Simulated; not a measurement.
**Collinear magnetic orders of hypothetical GdOsC2**

Does hypothetical GdOsC2 prefer parallel or opposed moments?

Program: an electronic-structure code. Level of theory: PBE with U = 6 eV on Gd f; plane-wave spin-polarised DFT, collinear, default PAW files, relaxation of atoms and cell. Results are calculated unless marked as measured.

Report form: the programs' logs are mostly left out.

In doubt: couplings from runs with rigid moments are approximate, which bears on exchange couplings and what follows from them.

## 1. The structure

The structure is orthorhombic, space group Amm2 (No. 38). The conventional cell has a = 3.750 Å, b = 4.619 Å, c = 6.073 Å, α = 90.00°, β = 90.00°, γ = 90.00°. Nearest to Gd lie 8 C at 2.68 to 2.76 Å. Nearest to Os lie 4 C at 1.97 to 2.01 Å. Nearest to C lie 1 C at 1.42 Å and 2 Os at 1.97 to 2.01 Å and 4 Gd at 2.68 to 2.76 Å. invented: GdFeC2 (Amm2) with Os for Fe. Farther neighbours are not listed.

## 2. A first, coarse relaxation

Lattice and positions are set free, within the symmetry that the program keeps.

Input file input.yaml:

```yaml
crystal:
  lattice:
    - [3.749633, 0.0, 0.0]
    - [0.0, 2.309446, 3.036351]
    - [0.0, -2.309446, 3.036351]
  atoms:
    - { symbol: Gd, position: [0.0, 0.9937042, 0.9937042], spin: 7.0 }
    - { symbol: Os, position: [0.5, 0.39068256, 0.39068256] }
    - { symbol: C, position: [0.5, 0.546202, 0.85440875] }
    - { symbol: C, position: [0.5, 0.85440875, 0.546202] }
magnetization:
  spin_polarized: true
kpoints:
  mp_grid: { grid: [8, 8, 8] }
hamiltonian:
  xc: pbe
  hubbard: { sites: [{ species: Gd, l: f, u_eff: 6.0 }] }
scf:
  occupations: { method: fermi_dirac, width: 0.15 }
  lower_state_search: "off"
relax:
  adjacent_minimum: "off"
  f_tol: 0.05
  max_steps: 40
  cell: { stress_tol: 0.5 }
```

On the command line:

```bash
$ dft run input.yaml --threads 2 --pin off --max-ram 5120MiB --backend cpu --events-out ev --progress --plain --runs-dir out
```

It took 2 min on 2 threads of Arm Neoverse V2, shared host; peak memory 0.74 GiB; 3.8 min of CPU time.

Relaxation path:

```csv
step,energy less that of the first step (eV),largest force component (eV/Å),pressure (GPa),volume (Å³)
1,0.0000,1.3682,17.80,52.59
2,-0.2268,0.8313,-2.61,58.06
3,-0.2484,0.5407,-0.73,57.15
4,-0.2543,0.2895,-0.02,56.90
5,-0.2568,0.1746,0.61,56.92
6,-0.2575,0.0032,-0.02,57.02
7*,-0.2662,0.0045,0.17,57.02
```

Relaxation steps marked * repeat the geometry before them on a plane-wave basis chosen anew for their cell, so energy and pressure can jump there.

The run keeps the 4 symmetry operations that it works with, so distortions that break them were not tested.

```csv
"conventional cell, symmetrised",before,after,change
a (Å),3.750,3.877,+3.4 %
b (Å),4.619,4.765,+3.2 %
c (Å),6.073,6.173,+1.6 %
volume (Å³/atom),13.15,14.26,+8.4 %
```

The atoms that moved most (Å, as changes of fractional coordinates times the final cell):

```csv
atom,dx,dy,dz,length
Os2,0.000,0.000,-0.050,0.050
C3,0.000,0.026,0.024,0.035
C4,0.000,-0.026,0.024,0.035
```

The relaxation ends with a largest force component of 0.0045 eV/Å and a pressure of 0.17 GPa.

## 3. Relaxation

This relaxation starts from the cell in which the run before ended, with a plane-wave basis chosen for that cell.

input.yaml, the sections that differ from step 2:

```yaml
crystal:
  lattice:
    - [3.87678415, 0.0, 0.0]
    - [0.0, 2.38272904, 3.08642433]
    - [0.0, -2.38272904, 3.08642433]
  atoms:
    - { symbol: Gd, position: [0.0, 0.9939803, 0.9939803], spin: 7.0 }
    - { symbol: Os, position: [0.5, 0.3826329, 0.3826329] }
    - { symbol: C, position: [0.5, 0.55553671, 0.8528476] }
    - { symbol: C, position: [0.5, 0.8528476, 0.55553671] }
kpoints:
  mp_grid: { grid: [10, 10, 10] }
relax:
  adjacent_minimum: "off"
  f_tol: 0.01
  max_steps: 60
  cell: {}
# magnetization, hamiltonian, scf: as in step 2
```

Elapsed: 2.2 min, on 2 threads; peak memory 1 GiB.

The steps of the relaxation:

```csv
step,energy less that of the first step (eV),largest force component (eV/Å),pressure (GPa),volume (Å³)
1,0.0000,0.0079,0.15,57.02
2,0.0003,0.0123,-0.28,57.22
3,0.0001,0.0033,-0.02,57.10
4*,-0.0001,0.0033,-0.02,57.10
```

Relaxation steps marked * repeat the geometry before them on a plane-wave basis chosen anew for their cell, so energy and pressure can jump there. Relaxation step 2 was tried and not accepted.

The run keeps the 4 symmetry operations that it works with, so distortions that break them were not tested.

```csv
"conventional cell, symmetrised",before,after,change
a (Å),3.877,3.882,+0.1 %
b (Å),4.765,4.766,+0.0 %
c (Å),6.173,6.173,-0.0 %
volume (Å³/atom),14.26,14.28,+0.1 %
```

Final coordinates:

```cif
data_structure
_symmetry_space_group_name_H-M 'P 1'
_symmetry_Int_Tables_number 1
_cell_length_a 3.8822
_cell_length_b 3.8992
_cell_length_c 3.8992
_cell_angle_alpha 75.340
_cell_angle_beta 90.000
_cell_angle_gamma 90.000
_cell_volume 57.10
loop_
_atom_site_label
_atom_site_type_symbol
_atom_site_fract_x
_atom_site_fract_y
_atom_site_fract_z
_atom_site_occupancy
Gd1 Gd 0.00000 0.99411 0.99411 1
Os2 Os 0.50000 0.38259 0.38259 1
C3 C 0.50000 0.55551 0.85279 1
C4 C 0.50000 0.85279 0.55551 1
```

The cell grew by 0.1 % in volume.

## 4. Order 1, typed as ferro +

A self-consistent run from these starting moments shows which magnetic state they lead to.

All moments start parallel, the simplest order.

Input file input.yaml:

```yaml
crystal:
  lattice:
    - [3.88221639, 0.0, 0.0]
    - [0.0, 2.38286855, 3.08640608]
    - [0.0, -2.38286855, 3.08640608]
  atoms:
    - { symbol: Gd, position: [0.0, 0.99410808, 0.99410808], spin: 7.0 }
    - { symbol: Os, position: [0.5, 0.38258505, 0.38258505] }
    - { symbol: C, position: [0.5, 0.55551472, 0.85278967] }
    - { symbol: C, position: [0.5, 0.85278967, 0.55551472] }
magnetization:
  spin_polarized: true
kpoints:
  mp_grid: { grid: [10, 10, 10] }
hamiltonian:
  xc: pbe
  hubbard: { sites: [{ species: Gd, l: f, u_eff: 6.0 }] }
scf:
  occupations: { method: fermi_dirac, width: 0.15 }
checkpoint:
  write: ground.run
  compress: false
  write_wavefunctions: false
  write_every: 100000
output:
  write_density: true
  write_potential: true
  elf: true
  volumetric_format: npy
```

Run time: 44 s. Hardware: 2 threads; peak memory 0.94 GiB; 86 s of CPU time.

Site moment by atom:

```csv
atom,site moment (μB)
Gd1,7.00
Os2,-0.03
C3,-0.01
C4,-0.01
```

The run ends ferromagnetic, with moments up to 7.00 μB.

Spin density in the bc plane of the conventional cell at fractional x = 0.500, with atoms of Os and C within 0.2 Å of it.

Values in units of 1e-2 e/Å³, 18 rows by 14 columns, each cell a mean:
```
 0.3  0.2  0.1  0.0 -0.1 -0.2 -0.3 -0.3 -0.2 -0.1  0.0  0.1  0.2  0.3
 0.2  0.1  0.0  0.0 -0.1 -0.4 -0.8 -0.9 -0.6 -0.2  0.0  0.0  0.1  0.1
-0.1 -0.2 -0.2 -0.2  0.0 -0.2 -0.7 -0.8 -0.4  0.0 -0.1 -0.2 -0.2 -0.1
-0.3 -0.6 -0.8 -0.4  0.0  0.1 -0.3 -0.5  0.0  0.1 -0.2 -0.6 -0.8 -0.4
-0.2 -0.7 -1.1 -0.6 -0.2  0.1  0.1  0.1  0.1  0.0 -0.4 -0.9 -1.0 -0.3
 0.2 -0.2 -1.3 -1.0 -0.4  0.0  0.2  0.2  0.1 -0.2 -0.7 -1.3 -0.8  0.2
 0.2 -0.3 -1.1 -0.9 -0.3  0.0  0.2  0.2  0.1 -0.1 -0.6 -1.1 -0.7  0.0
 0.1 -0.2 -0.5 -0.4 -0.1  0.1  0.2  0.3  0.2  0.0 -0.3 -0.5 -0.3  0.0
 0.1  0.0 -0.1 -0.1  0.0  0.2  0.3  0.3  0.2  0.1 -0.1 -0.1 -0.1  0.1
-0.3 -0.2 -0.1  0.0  0.1  0.2  0.3  0.3  0.2  0.1  0.0 -0.1 -0.2 -0.3
-0.9 -0.6 -0.2  0.0  0.0  0.1  0.1  0.2  0.1  0.0  0.0 -0.1 -0.4 -0.8
-0.8 -0.4  0.0 -0.1 -0.2 -0.2 -0.1 -0.1 -0.2 -0.2 -0.2  0.0 -0.2 -0.7
-0.5  0.0  0.1 -0.2 -0.6 -0.8 -0.4 -0.3 -0.6 -0.8 -0.4  0.0  0.1 -0.3
 0.1  0.1  0.0 -0.4 -0.9 -1.0 -0.3 -0.2 -0.7 -1.1 -0.6 -0.2  0.1  0.1
 0.2  0.1 -0.2 -0.7 -1.3 -0.8  0.2  0.2 -0.2 -1.3 -1.0 -0.4  0.0  0.2
 0.2  0.1 -0.1 -0.6 -1.1 -0.7  0.0  0.2 -0.3 -1.1 -0.9 -0.3  0.0  0.2
 0.3  0.2  0.0 -0.3 -0.5 -0.3  0.0  0.1 -0.2 -0.5 -0.4 -0.1  0.1  0.2
 0.3  0.2  0.1 -0.1 -0.1 -0.1  0.1  0.1  0.0 -0.1 -0.1  0.0  0.2  0.3
```
Columns run along b (4.8 Å), rows up along c (6.2 Å), edges of the conventional cell, whose origin can differ from the input's. Atoms in or near the plane, at fractional coordinates: Os at (0.00, 0.38), Os at (0.50, 0.88), C at (0.35, 0.20), C at (0.85, 0.70), C at (0.65, 0.20), C at (0.15, 0.70).

Valence density in the bc plane of the conventional cell at fractional x = 0.500, with atoms of Os and C within 0.2 Å of it. It is the smooth field of the valence electrons, not physical close to the nuclei.

Values in e/Å³, 18 rows by 14 columns, each cell a mean:
```
0.1 0.1 0.2 0.3 0.7 2.4 5.2 5.9 3.8 1.2 0.4 0.2 0.1 0.1
0.1 0.2 0.3 0.4 1.1 4.3 7.6 7.9 6.2 2.2 0.6 0.3 0.2 0.2
0.4 0.5 0.6 0.7 1.2 4.0 7.2 7.7 5.8 2.1 0.8 0.6 0.5 0.4
0.9 1.1 1.3 1.2 1.0 2.0 4.1 4.8 3.0 1.3 1.1 1.3 1.2 1.0
1.7 1.8 1.8 1.6 1.0 0.8 1.1 1.3 0.9 0.8 1.4 1.8 1.8 1.8
1.8 1.8 1.7 1.5 0.8 0.4 0.3 0.3 0.4 0.6 1.2 1.7 1.8 1.8
1.1 1.3 1.4 1.0 0.5 0.3 0.2 0.2 0.2 0.4 0.8 1.3 1.4 1.2
0.8 0.9 0.8 0.5 0.3 0.2 0.1 0.1 0.1 0.2 0.4 0.7 0.9 0.8
1.9 1.2 0.6 0.4 0.2 0.1 0.1 0.1 0.1 0.2 0.3 0.5 0.9 1.6
5.9 3.8 1.2 0.4 0.2 0.1 0.1 0.1 0.1 0.2 0.3 0.7 2.4 5.2
7.9 6.2 2.2 0.6 0.3 0.2 0.2 0.1 0.2 0.3 0.4 1.1 4.3 7.6
7.7 5.8 2.1 0.8 0.6 0.5 0.4 0.4 0.5 0.6 0.7 1.2 4.0 7.2
4.8 3.0 1.3 1.1 1.3 1.2 1.0 0.9 1.1 1.3 1.2 1.0 2.0 4.1
1.3 0.9 0.8 1.4 1.8 1.8 1.8 1.7 1.8 1.8 1.6 1.0 0.8 1.1
0.3 0.4 0.6 1.2 1.7 1.8 1.8 1.8 1.8 1.7 1.5 0.8 0.4 0.3
0.2 0.2 0.4 0.8 1.3 1.4 1.2 1.1 1.3 1.4 1.0 0.5 0.3 0.2
0.1 0.1 0.2 0.4 0.7 0.9 0.8 0.8 0.9 0.8 0.5 0.3 0.2 0.1
0.1 0.1 0.2 0.3 0.5 0.9 1.6 1.9 1.2 0.6 0.4 0.2 0.1 0.1
```
Columns run along b (4.8 Å), rows up along c (6.2 Å), edges of the conventional cell, whose origin can differ from the input's. Atoms in or near the plane, at fractional coordinates: Os at (0.00, 0.38), Os at (0.50, 0.88), C at (0.35, 0.20), C at (0.85, 0.70), C at (0.65, 0.20), C at (0.15, 0.70).

ELF in the bc plane of the conventional cell at fractional x = 0.500, with atoms of Os and C within 0.2 Å of it. It is the smooth field of the valence electrons, not physical close to the nuclei.

Ten even steps from '0' (0.05) to '9' (0.84), each cell a mean:
```
00222577632210
12433764752432
56764665754775
87785467547878
95277334258528
94178422368427
77788422369867
35886310257874
43343100024434
76322100022257
47524321243376
57547755676466
75478788778546
42585289527733
23684279417842
23698677778842
02578743588631
00244344334310
```
Columns run along b (4.8 Å), rows up along c (6.2 Å), edges of the conventional cell, whose origin can differ from the input's. Atoms in or near the plane, at fractional coordinates: Os at (0.00, 0.38), Os at (0.50, 0.88), C at (0.35, 0.20), C at (0.85, 0.70), C at (0.65, 0.20), C at (0.15, 0.70).

## 5. Run 2 (antiferro q=(1/2,1/2,1/2) +−)

Wavevectors q are in fractions of the reciprocal vectors of the first cell as typed.

Now an order with opposed moments, at the same cutoff and smearing.

The cell is doubled to 8 atoms to hold this order.

input.yaml, the sections that differ from step 4:

```yaml
crystal:
  lattice:
    - [7.76443278, 0.0, 0.0]
    - [3.88221639, 2.38286855, 3.08640608]
    - [3.88221639, -2.38286855, 3.08640608]
  atoms:
    - { symbol: Gd, position: [0.00589192, 0.99410808, 0.99410808], spin: 7.0 }
    - { symbol: Gd, position: [0.50589192, 0.99410808, 0.99410808], spin: -7.0 }
    - { symbol: Os, position: [0.86741495, 0.38258505, 0.38258505] }
    - { symbol: Os, position: [0.36741495, 0.38258505, 0.38258505] }
    - { symbol: C, position: [0.545847805, 0.55551472, 0.85278967] }
    - { symbol: C, position: [0.045847805, 0.55551472, 0.85278967] }
    - { symbol: C, position: [0.545847805, 0.85278967, 0.55551472] }
    - { symbol: C, position: [0.045847805, 0.85278967, 0.55551472] }
kpoints:
  mp_grid: { grid: [5, 10, 10] }
# magnetization, hamiltonian, scf, checkpoint: as in step 4
# output: removed
```

The job ended after 46 s (2 threads; peak memory 1.2 GiB).

Site moment by atom:

```csv
atom,site moment (μB)
Gd1,7.00
Gd2,-7.00
Os3,0.00
Os4,0.00
C5,0.00
C6,0.00
C7,0.00
C8,0.00
```

The run ends antiferromagnetic, with moments up to 7.00 μB.

## 6. Start 3: antiferro q=(1/2,0,0) +−

The density is converged from the given moments; the state reached depends on that start.

The cell is doubled to 8 atoms to hold this order.

This run holds the same structure in another cell (b 5.502 → 3.899 Å, c 5.502 → 3.899 Å, α 51.3 → 75.3°, β 45.1 → 90.0°, γ 45.1 → 90.0°).

input.yaml, the sections that differ from step 5:

```yaml
crystal:
  lattice:
    - [7.76443278, 0.0, 0.0]
    - [0.0, 2.38286855, 3.08640608]
    - [0.0, -2.38286855, 3.08640608]
  atoms:
    - { symbol: Gd, position: [0.0, 0.99410808, 0.99410808], spin: 7.0 }
    - { symbol: Gd, position: [0.5, 0.99410808, 0.99410808], spin: -7.0 }
    - { symbol: Os, position: [0.25, 0.38258505, 0.38258505] }
    - { symbol: Os, position: [0.75, 0.38258505, 0.38258505] }
    - { symbol: C, position: [0.25, 0.55551472, 0.85278967] }
    - { symbol: C, position: [0.75, 0.55551472, 0.85278967] }
    - { symbol: C, position: [0.25, 0.85278967, 0.55551472] }
    - { symbol: C, position: [0.75, 0.85278967, 0.55551472] }
# magnetization, kpoints, hamiltonian, scf, checkpoint: as in step 5
```

It took 52 s on 2 threads; peak memory 1.2 GiB.

Site moment by atom:

```csv
atom,site moment (μB)
Gd1,6.99
Gd2,-6.99
Os3,0.00
Os4,0.00
C5,0.00
C6,0.00
C7,0.00
C8,0.00
```

The run ends antiferromagnetic, with moments up to 6.99 μB, 0.445 meV an atom above the first run in free energy.

## 7. Start 4: antiferro q=(0,0,1/2) +−

This order needs a doubled cell of 8 atoms.

This run holds the same structure in another cell (a 7.764 → 3.882 Å, c 3.899 → 7.798 Å).

input.yaml, the sections that differ from step 6:

```yaml
crystal:
  lattice:
    - [3.88221639, 0.0, 0.0]
    - [0.0, 2.38286855, 3.08640608]
    - [0.0, -4.7657371, 6.17281216]
  atoms:
    - { symbol: Gd, position: [0.0, 0.99410808, 0.49705404], spin: 7.0 }
    - { symbol: Gd, position: [0.0, 0.99410808, 0.99705404], spin: -7.0 }
    - { symbol: Os, position: [0.5, 0.38258505, 0.191292525] }
    - { symbol: Os, position: [0.5, 0.38258505, 0.691292525] }
    - { symbol: C, position: [0.5, 0.55551472, 0.426394835] }
    - { symbol: C, position: [0.5, 0.55551472, 0.926394835] }
    - { symbol: C, position: [0.5, 0.85278967, 0.27775736] }
    - { symbol: C, position: [0.5, 0.85278967, 0.77775736] }
kpoints:
  mp_grid: { grid: [10, 10, 5] }
# magnetization, hamiltonian, scf, checkpoint: as in step 6
```

Elapsed: 81 s, on 2 threads; peak memory 1.7 GiB; 2.7 min of CPU time.

The run ends antiferromagnetic, with moments up to 7.00 μB, 0.226 meV an atom above the first run in free energy.

## 8. The states side by side

Lowest of the starts tried; no proof of the ground state. Ranking, by row:

```csv
typed order,final state,order kept,energy over the lowest (meV an atom),energy (meV a magnetic atom),largest moment (μB),net moment (μB a cell),atoms
"antiferro q=(1/2,1/2,1/2) +-",antiferromagnetic,yes,0,0,6.998,0,8
ferro +,ferromagnetic,yes,0.017,0.068,6.999,7.074,4
"antiferro q=(0,0,1/2) +-",antiferromagnetic,yes,0.243,0.974,6.997,0,8
"antiferro q=(1/2,0,0) +-",antiferromagnetic,yes,0.462,1.848,6.993,0,8
```

## 9. Against a Heisenberg model

Couplings from a run on the lowest state (rigid moments), for some of the shells:

```csv
pair,distance (Å),mean J (meV),range within the shell (meV)
Gd–Gd,3.88,-0.178,0
Gd–Gd,3.90,-0.107,0
Gd–Gd,4.77,0.0428,0
Gd–Gd,5.50,0.0798,0
Gd–Gd,6.15,0.156,0
Gd–Gd,6.17,-0.158,0
Gd–Gd,7.29,-0.0597,0
Gd–Gd,7.76,0.0226,0
Gd–Gd,7.79,0.0249,0
Gd–Gd,9.53,0.0183,0
```

With E = −Σ J e·e over ordered pairs, summed pair by pair out to 11.65 Å, the orders cost (meV a magnetic atom):

```csv
typed order,self-consistent,from the couplings
"antiferro q=(1/2,1/2,1/2) +-",0.0,0.0
ferro +,0.1,0.6
"antiferro q=(0,0,1/2) +-",1.0,1.2
"antiferro q=(1/2,0,0) +-",1.8,1.9
```

## 10. Outcome

```
lowest state found                : antiferromagnetic (typed antiferro q=(1/2,1/2,1/2) +−)
largest site moment in that state : 7.00 μB
net moment a cell in that state   : 0 μB
next state                        : ferromagnetic, 0.0683 meV a magnetic atom higher
```

In words: Of the runs that finished, the antiferromagnetic state from the start «antiferro q=(1/2,1/2,1/2) +−» lies lowest, with moments up to 7.00 μB, 0.068 meV a magnetic atom below the next, a ferromagnetic state. The two lowest states lie so close that the mesh, the functional or spin–orbit coupling could swap them. The moments on Gd change by no more than 1 % between the orders, so they keep their size. A coupling run on the lowest state with moments reads a negative rotation (-0.71 meV a cell at q = (0.00, 0.17, -0.17) of its cell, a point of a coarse mesh), so another order, collinear or not, may lie lower; for orders in the ranking the self-consistent energies outweigh this reading. The couplings rank the orders as the self-consistent runs do; the largest miss is 0.547 meV, on an order at 0.0683 meV. These are free energies at a smearing of 0.15 eV. Over both relaxations the volume changed by +8.6 %. The shortest Gd–Gd distance went from 3.75 to 3.88 Å.

To bear in mind: Only free energies at a smearing of 0.15 eV are compared; with states at the Fermi level the differences shift at zero width. Only the starts of this study were tried, which is no proof of the ground state: further patterns and wavevectors are not in the ranking. The 4f shell is half filled, so it carries no orbital moment to first order.

[Logs and program files are shortened in this print: banners, set-up blocks, solver, clock and traceback lines can be left out without a mark of their own.]

[Logs are printed without paths, hosts, clocks, repeated set-up lines and the standing remarks that a program may print on its own settings, such as how far it seeks lower states.]

[Hosts, paths, dates, database ids (printed as entryN), source tags and the programs' standing remarks are cut or masked in the printed files.]

[Where a cell is said to come from a database of computed structures, the database is the Materials Project.]
